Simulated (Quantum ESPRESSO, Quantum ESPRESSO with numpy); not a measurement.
Entries from a set of simulations; values are calculated unless marked as measured.

```cif
data_cac2
_symmetry_space_group_name_H-M 'Immm'
_symmetry_Int_Tables_number 71
_cell_length_a 3.7310
_cell_length_b 4.8456
_cell_length_c 5.2611
_cell_angle_alpha 90.000
_cell_angle_beta 90.000
_cell_angle_gamma 90.000
_cell_volume 95.12
loop_
_atom_site_label
_atom_site_type_symbol
_atom_site_symmetry_multiplicity
_atom_site_Wyckoff_symbol
_atom_site_fract_x
_atom_site_fract_y
_atom_site_fract_z
_atom_site_occupancy
Ca1 Ca 2 a 0.00000 0.00000 0.00000 1
C1 C 4 h 0.00000 0.87016 0.50000 1
_calc_subject 'CaC2: band edges, effective masses and transport'
_calc_method 'DFT PBEsol, scalar-relativistic, plane waves, PseudoDojo stringent norm-conserving pseudopotentials'
_calc_program 'Quantum ESPRESSO 7.5 and Quantum ESPRESSO with numpy post-processing'
_calc_settings_of_one_run 'cutoff 82 Ry, 8×8×8 k-mesh, fixed occupations, SCF threshold 1.00e-11 Ry'
_calc_cost '8 runs, 8.1 min in all on 4 MPI ranks of Arm Neoverse V1, shared host (the runs of this entry)'
_calc_notes 'Semilocal functionals usually give gaps that are too small, and light masses that are too light along with them.'
_calc_gap '2.130 eV, indirect'
_calc_valence_band_maximum 'Γ–Y0 at 0.57'
_calc_conduction_band_minimum 'Γ'
_calc_electron_masses_m '0.385, 0.571, 1.35'
_calc_hole_masses_m '0.519, 1.8, 2.63'
_calc_hole_valleys '2'
_calc_seebeck_coefficient_at_300_k_n_type_1e19_cm_minus3_x_y_z '-246, -247, -254 µV/K'
_calc_seebeck_coefficient_at_300_k_p_type_1e19_cm_minus3_x_y_z '402, 407, 394 µV/K'
```

[Launcher and loader lines and one remark on files are left out of these logs.]

[Logs are printed without paths, hosts, clocks, repeated set-up lines and the standing remarks that a program may print on its own settings, such as how far it seeks lower states.]

[Hosts, paths, dates, database ids (printed as entryN), source tags and the programs' standing remarks are cut or masked in the printed files.]
